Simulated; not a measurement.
# Pulling apart: apex to apex contact, between Pt (111) faces with pyramids, part 5 of 6

Aim: conductance and force as the electrodes are drawn apart.

The experiment to be reproduced. Histograms of clean platinum break junctions at 4.2 K peak at 1.4 to 1.8 G0 for contacts of one atom (Smit et al., Nature (2002), arXiv:cond-mat/0208407).

DFT PBE, plane waves, PAW; relaxation of a junction, electrodes held but for their tips (the session's first sound run).

So far, conductance of the junction (G₀): step 3 (the open system, displacement -1 Å) 2.28; step 5 (displacement -0.7 Å) 1.88; step 7 (displacement -0.4 Å) 1.53; step 9 (displacement -0.1 Å) 1.49.

## Step 11: Transmission between the leads, displacement 0.3 Å

This step: DFT PBE, plane waves, PAW; transmission of a junction between electrodes.

The transmission is computed for this geometry in the same way.

The input, input.yaml:

```yaml
crystal:
  lattice:
    - [8.4216417639, 0.0, 0.0]
    - [4.210820882, 7.2933557091, 0.0]
    - [0.0, 0.0, 23.1343263677]
  atoms:
    - { symbol: Pt, position: [0.722222222, 0.722222222, 0.0] }
    - { symbol: Pt, position: [0.722222222, 0.055555556, 0.0] }
    - { symbol: Pt, position: [0.722222222, 0.388888889, 0.0] }
    - { symbol: Pt, position: [0.055555556, 0.722222222, 0.0] }
    - { symbol: Pt, position: [0.0555555557, 0.0555555557, 0.0] }
    - { symbol: Pt, position: [0.0555555557, 0.3888888887, 0.0] }
    - { symbol: Pt, position: [0.388888889, 0.722222222, 0.0] }
    - { symbol: Pt, position: [0.3888888887, 0.0555555557, 0.0] }
    - { symbol: Pt, position: [0.388888889, 0.388888889, 0.0] }
    - { symbol: Pt, position: [0.8333333333, 0.8333333333, 0.099077039] }
    - { symbol: Pt, position: [0.833333333, 0.166666667, 0.099077039] }
    - { symbol: Pt, position: [0.833333333, 0.5, 0.099077039] }
    - { symbol: Pt, position: [0.166666667, 0.833333333, 0.099077039] }
    - { symbol: Pt, position: [0.1666666667, 0.1666666667, 0.099077039] }
    - { symbol: Pt, position: [0.166666667, 0.5, 0.099077039] }
    - { symbol: Pt, position: [0.5, 0.833333333, 0.099077039] }
    - { symbol: Pt, position: [0.5, 0.166666667, 0.099077039] }
    - { symbol: Pt, position: [0.5, 0.5, 0.099077039] }
    - { symbol: Pt, position: [0.9444444443, 0.9444444443, 0.198154079] }
    - { symbol: Pt, position: [0.944444444, 0.277777778, 0.198154079] }
    - { symbol: Pt, position: [0.9444444443, 0.6111111113, 0.198154079] }
    - { symbol: Pt, position: [0.277777778, 0.944444444, 0.198154079] }
    - { symbol: Pt, position: [0.277777778, 0.277777778, 0.198154079] }
    - { symbol: Pt, position: [0.277777778, 0.611111111, 0.198154079] }
    - { symbol: Pt, position: [0.6111111113, 0.9444444443, 0.198154079] }
    - { symbol: Pt, position: [0.611111111, 0.277777778, 0.198154079] }
    - { symbol: Pt, position: [0.611111111, 0.611111111, 0.198154079] }
    - { symbol: Pt, position: [0.3934226989, 0.3934226989, 0.2934406192] }
    - { symbol: Pt, position: [0.7131546023, 0.3934226989, 0.2934406192] }
    - { symbol: Pt, position: [0.3934226989, 0.7131546023, 0.2934406192] }
    - { symbol: Pt, position: [0.5, 0.5, 0.3891108454] }
    - { symbol: Pt, position: [0.5, 0.5, 0.5118121146] }
    - { symbol: Pt, position: [0.6065773011, 0.6065773011, 0.6074823408] }
    - { symbol: Pt, position: [0.2868453977, 0.6065773011, 0.6074823408] }
    - { symbol: Pt, position: [0.6065773011, 0.2868453977, 0.6074823408] }
    - { symbol: Pt, position: [0.388888889, 0.388888889, 0.702768881] }
    - { symbol: Pt, position: [0.388888889, 0.722222222, 0.702768881] }
    - { symbol: Pt, position: [0.3888888887, 0.0555555557, 0.702768881] }
    - { symbol: Pt, position: [0.722222222, 0.388888889, 0.702768881] }
    - { symbol: Pt, position: [0.722222222, 0.722222222, 0.702768881] }
    - { symbol: Pt, position: [0.722222222, 0.055555556, 0.702768881] }
    - { symbol: Pt, position: [0.0555555557, 0.3888888887, 0.702768881] }
    - { symbol: Pt, position: [0.055555556, 0.722222222, 0.702768881] }
    - { symbol: Pt, position: [0.0555555557, 0.0555555557, 0.702768881] }
    - { symbol: Pt, position: [0.5, 0.5, 0.801845921] }
    - { symbol: Pt, position: [0.5, 0.833333333, 0.801845921] }
    - { symbol: Pt, position: [0.5, 0.166666667, 0.801845921] }
    - { symbol: Pt, position: [0.833333333, 0.5, 0.801845921] }
    - { symbol: Pt, position: [0.8333333333, 0.8333333333, 0.801845921] }
    - { symbol: Pt, position: [0.833333333, 0.166666667, 0.801845921] }
    - { symbol: Pt, position: [0.166666667, 0.5, 0.801845921] }
    - { symbol: Pt, position: [0.166666667, 0.833333333, 0.801845921] }
    - { symbol: Pt, position: [0.1666666667, 0.1666666667, 0.801845921] }
    - { symbol: Pt, position: [0.611111111, 0.611111111, 0.90092296] }
    - { symbol: Pt, position: [0.6111111113, 0.9444444443, 0.90092296] }
    - { symbol: Pt, position: [0.611111111, 0.277777778, 0.90092296] }
    - { symbol: Pt, position: [0.9444444443, 0.6111111113, 0.90092296] }
    - { symbol: Pt, position: [0.9444444443, 0.9444444443, 0.90092296] }
    - { symbol: Pt, position: [0.944444444, 0.277777778, 0.90092296] }
    - { symbol: Pt, position: [0.277777778, 0.611111111, 0.90092296] }
    - { symbol: Pt, position: [0.277777778, 0.944444444, 0.90092296] }
    - { symbol: Pt, position: [0.277777778, 0.277777778, 0.90092296] }
kpoints:
  mp_grid: { grid: [4, 4, 1] }
scf:
  occupations: { method: fermi_dirac, width: 0.1 }
hamiltonian:
  xc: pbe
output:
  transmission:
    leads: [[53, 0]]
    e_range: [-0.28, 0.28]
    de: 0.035
    kmesh: [4, 4]
  write_potential: true
  write_density: true
  volumetric_format: npy
```

On the command line:

```bash
> dft run input.yaml --threads 8 --pin off --max-ram 20480MiB --backend cpu --events-out ev --progress --plain --runs-dir out
```

Numbers of over 12 decimals in the logs are rounded to 6 here.

Output:

```text
[...]
Crystal: 62 atoms, lattice volume = 1420.957 Å³
Basis set: ecut = 420 eV, 27755 PW (Γ)
Bands: 670, of which v1, the nominal top of the filled ones, is band 558 counted from 1 (557 counted from 0)
Symmetry: 12 space group operations
[...]
k-points: 4 of 16
[...]
--- Transmission ---
  basis      : 547 plane waves across, 41 finite elements along
  points     : 4, standing for a mesh of 4 x 4
[...]
filled         : 26.7 meV over the level at which it is neutral
    channels       : 1.606250e1 a spin
[...]
junction   : crystal 0 to crystal 0, -0.45 to 20.39 Å
    transmission   : 1.811905e0 a spin
[...]
resistance     : 3.6277e-3 Ω µm² beyond half of each lead's own
[key lines of the parts left out:]
SCF converged after 11 iterations
Free energy (F): -776410.341104 eV
Fermi energy:    13.388899 eV
```

It took 30 min on 8 threads of Arm Neoverse V1, shared host; peak memory 12 GiB.

Table of transmission, one spin by energy, zero at the Fermi level:

```csv
energy (eV),"transmission, one spin"
-0.280,2.35
-0.245,2.38
-0.210,2.52
-0.175,2.65
-0.140,2.59
-0.105,2.25
-0.070,2.15
-0.035,1.90
0.000,1.81
0.035,1.77
0.070,2.10
0.105,2.42
0.140,2.11
0.175,1.65
0.210,1.50
0.245,1.37
0.280,1.30
```

The conductance is 1.91 G₀. The conductance is 1.3 times that of the last run that gave one. The lead's Hamiltonian steps by 64.9 meV, which the program calls too much for a lead. The largest term of the program's error estimate is over 1000 %, from the steps of its leads' Hamiltonians or their offsets.

## Step 12: Relaxing the junction, displacement 0.7 Å

This step: DFT PBE, plane waves, PAW; relaxation of a junction, electrodes held but for their tips.

The electrodes are moved to a displacement of 0.7 Å, starting from the last relaxed geometry, with the added length put in thirds behind each tip atom and into one gap between the tips; the free atoms then relax.

The cell differs from the one that the last finished run ended in (c 23.134 → 23.534 Å).

The input, input.yaml:

```yaml
crystal:
  lattice:
    - [8.4216417639, 0.0, 0.0]
    - [4.210820882, 7.2933557091, 0.0]
    - [0.0, 0.0, 23.5343263677]
  atoms:
    - { symbol: Pt, position: [0.722222222, 0.722222222, 0.0] }
    - { symbol: Pt, position: [0.722222222, 0.055555556, 0.0] }
    - { symbol: Pt, position: [0.722222222, 0.388888889, 0.0] }
    - { symbol: Pt, position: [0.055555556, 0.722222222, 0.0] }
    - { symbol: Pt, position: [0.055555556, 0.055555556, 0.0] }
    - { symbol: Pt, position: [0.055555556, 0.388888889, 0.0] }
    - { symbol: Pt, position: [0.388888889, 0.722222222, 0.0] }
    - { symbol: Pt, position: [0.388888889, 0.055555556, 0.0] }
    - { symbol: Pt, position: [0.388888889, 0.388888889, 0.0] }
    - { symbol: Pt, position: [0.833333333, 0.833333333, 0.097393081] }
    - { symbol: Pt, position: [0.833333333, 0.166666667, 0.097393081] }
    - { symbol: Pt, position: [0.833333333, 0.5, 0.097393081] }
    - { symbol: Pt, position: [0.166666667, 0.833333333, 0.097393081] }
    - { symbol: Pt, position: [0.166666667, 0.166666667, 0.097393081] }
    - { symbol: Pt, position: [0.166666667, 0.5, 0.097393081] }
    - { symbol: Pt, position: [0.5, 0.833333333, 0.097393081] }
    - { symbol: Pt, position: [0.5, 0.166666667, 0.097393081] }
    - { symbol: Pt, position: [0.5, 0.5, 0.097393081] }
    - { symbol: Pt, position: [0.944444444, 0.944444444, 0.194786163] }
    - { symbol: Pt, position: [0.944444444, 0.277777778, 0.194786163] }
    - { symbol: Pt, position: [0.944444444, 0.611111111, 0.194786163] }
    - { symbol: Pt, position: [0.277777778, 0.944444444, 0.194786163] }
    - { symbol: Pt, position: [0.277777778, 0.277777778, 0.194786163] }
    - { symbol: Pt, position: [0.277777778, 0.611111111, 0.194786163] }
    - { symbol: Pt, position: [0.611111111, 0.944444444, 0.194786163] }
    - { symbol: Pt, position: [0.611111111, 0.277777778, 0.194786163] }
    - { symbol: Pt, position: [0.611111111, 0.611111111, 0.194786163] }
    - { symbol: Pt, position: [0.393422699, 0.393422699, 0.28845317] }
    - { symbol: Pt, position: [0.713154602, 0.393422699, 0.28845317] }
    - { symbol: Pt, position: [0.393422699, 0.713154602, 0.28845317] }
    - { symbol: Pt, position: [0.5, 0.5, 0.388162826] }
    - { symbol: Pt, position: [0.5, 0.5, 0.514444092] }
    - { symbol: Pt, position: [0.606577301, 0.606577301, 0.614153748] }
    - { symbol: Pt, position: [0.286845398, 0.606577301, 0.614153748] }
    - { symbol: Pt, position: [0.606577301, 0.286845398, 0.614153748] }
    - { symbol: Pt, position: [0.388888889, 0.388888889, 0.707820755] }
    - { symbol: Pt, position: [0.388888889, 0.722222222, 0.707820755] }
    - { symbol: Pt, position: [0.388888889, 0.055555556, 0.707820755] }
    - { symbol: Pt, position: [0.722222222, 0.388888889, 0.707820755] }
    - { symbol: Pt, position: [0.722222222, 0.722222222, 0.707820755] }
    - { symbol: Pt, position: [0.722222222, 0.055555556, 0.707820755] }
    - { symbol: Pt, position: [0.055555556, 0.388888889, 0.707820755] }
    - { symbol: Pt, position: [0.055555556, 0.722222222, 0.707820755] }
    - { symbol: Pt, position: [0.055555556, 0.055555556, 0.707820755] }
    - { symbol: Pt, position: [0.5, 0.5, 0.805213837] }
    - { symbol: Pt, position: [0.5, 0.833333333, 0.805213837] }
    - { symbol: Pt, position: [0.5, 0.166666667, 0.805213837] }
    - { symbol: Pt, position: [0.833333333, 0.5, 0.805213837] }
    - { symbol: Pt, position: [0.833333333, 0.833333333, 0.805213837] }
    - { symbol: Pt, position: [0.833333333, 0.166666667, 0.805213837] }
    - { symbol: Pt, position: [0.166666667, 0.5, 0.805213837] }
    - { symbol: Pt, position: [0.166666667, 0.833333333, 0.805213837] }
    - { symbol: Pt, position: [0.166666667, 0.166666667, 0.805213837] }
    - { symbol: Pt, position: [0.611111111, 0.611111111, 0.902606918] }
    - { symbol: Pt, position: [0.611111111, 0.944444444, 0.902606918] }
    - { symbol: Pt, position: [0.611111111, 0.277777778, 0.902606918] }
    - { symbol: Pt, position: [0.944444444, 0.611111111, 0.902606918] }
    - { symbol: Pt, position: [0.944444444, 0.944444444, 0.902606918] }
    - { symbol: Pt, position: [0.944444444, 0.277777778, 0.902606918] }
    - { symbol: Pt, position: [0.277777778, 0.611111111, 0.902606918] }
    - { symbol: Pt, position: [0.277777778, 0.944444444, 0.902606918] }
    - { symbol: Pt, position: [0.277777778, 0.277777778, 0.902606918] }
kpoints:
  mp_grid: { grid: [2, 2, 1] }
scf:
  occupations: { method: fermi_dirac, width: 0.1 }
hamiltonian:
  xc: pbe
relax:
  constraints:
    - { sites: [0, 1, 2, 3, 4, 5, 6, 7, 8, 9, 10, 11, 12, 13, 14, 15, 16, 17, 18, 19, 20, 21, 22, 23, 24, 25, 26, 35, 36, 37, 38, 39, 40, 41, 42, 43, 44, 45, 46, 47, 48, 49, 50, 51, 52, 53, 54, 55, 56, 57, 58, 59, 60, 61] }
  f_tol: 0.06
  max_steps: 35
basis:
  ecutwfc: "350 eV"
```

Output:

```text
[...]
Crystal: 62 atoms, lattice volume = 1445.526 Å³
Basis set: ecut = 350 eV, 21449 PW (Γ), exchange–correlation on 108×108×288 points (8 copies of the dense FFT grid, shifted against one another)
Bands: 670, of which v1, the nominal top of the filled ones, is band 558 counted from 1 (557 counted from 0)
Symmetry: 12 space group operations
[...]
k-points: 2 of 4
[...]
- { symbol: Pt, position: [0.055556, 0.055556, 0.0] }
    - { symbol: Pt, position: [0.055556, 0.388889, 0.0] }
    - { symbol: Pt, position: [0.388889, 0.722222, 0.0] }
    - { symbol: Pt, position: [0.388889, 0.055556, 0.0] }
[...]
- { symbol: Pt, position: [0.944444, 0.277777778, 0.902607] }
    - { symbol: Pt, position: [0.277778, 0.611111, 0.902607] }
    - { symbol: Pt, position: [0.277777778, 0.944444, 0.902607] }
    - { symbol: Pt, position: [0.277778, 0.277778, 0.902607] }
[key lines of the parts left out:]
SCF converged after 9 iterations
Free energy (F): -776411.656641 eV
Fermi energy:    13.119931 eV
```

Run time: 1.9 min. Hardware: 8 threads; peak memory 5.4 GiB; 15 min of CPU time.

The largest force component on a free atom ends at 0.012 eV/Å, under the limit of 0.06. 

## Step 13: The series together

Times are for 8 threads of Arm Neoverse V1, shared host. The series side by side:

```csv
no.,displacement (Å),energy at zero smearing less the lowest (eV),time,memory (GiB)
1,-1,0.1287,82 s,5.1
2,-0.7,0,73 s,5.1
3,-0.4,0.1419,77 s,5.2
4,-0.1,0.5241,68 s,5.2
5,0.3,1.301,89 s,5.3
6,0.7,1.797,1.9 min,5.4
```

[end of part 5 of 6]

[Logs are printed without paths, hosts, clocks, repeated set-up lines and the standing remarks that a program may print on its own settings, such as how far it seeks lower states.]

[Hosts, paths, dates, database ids (printed as entryN), source tags and the programs' standing remarks are cut or masked in the printed files.]
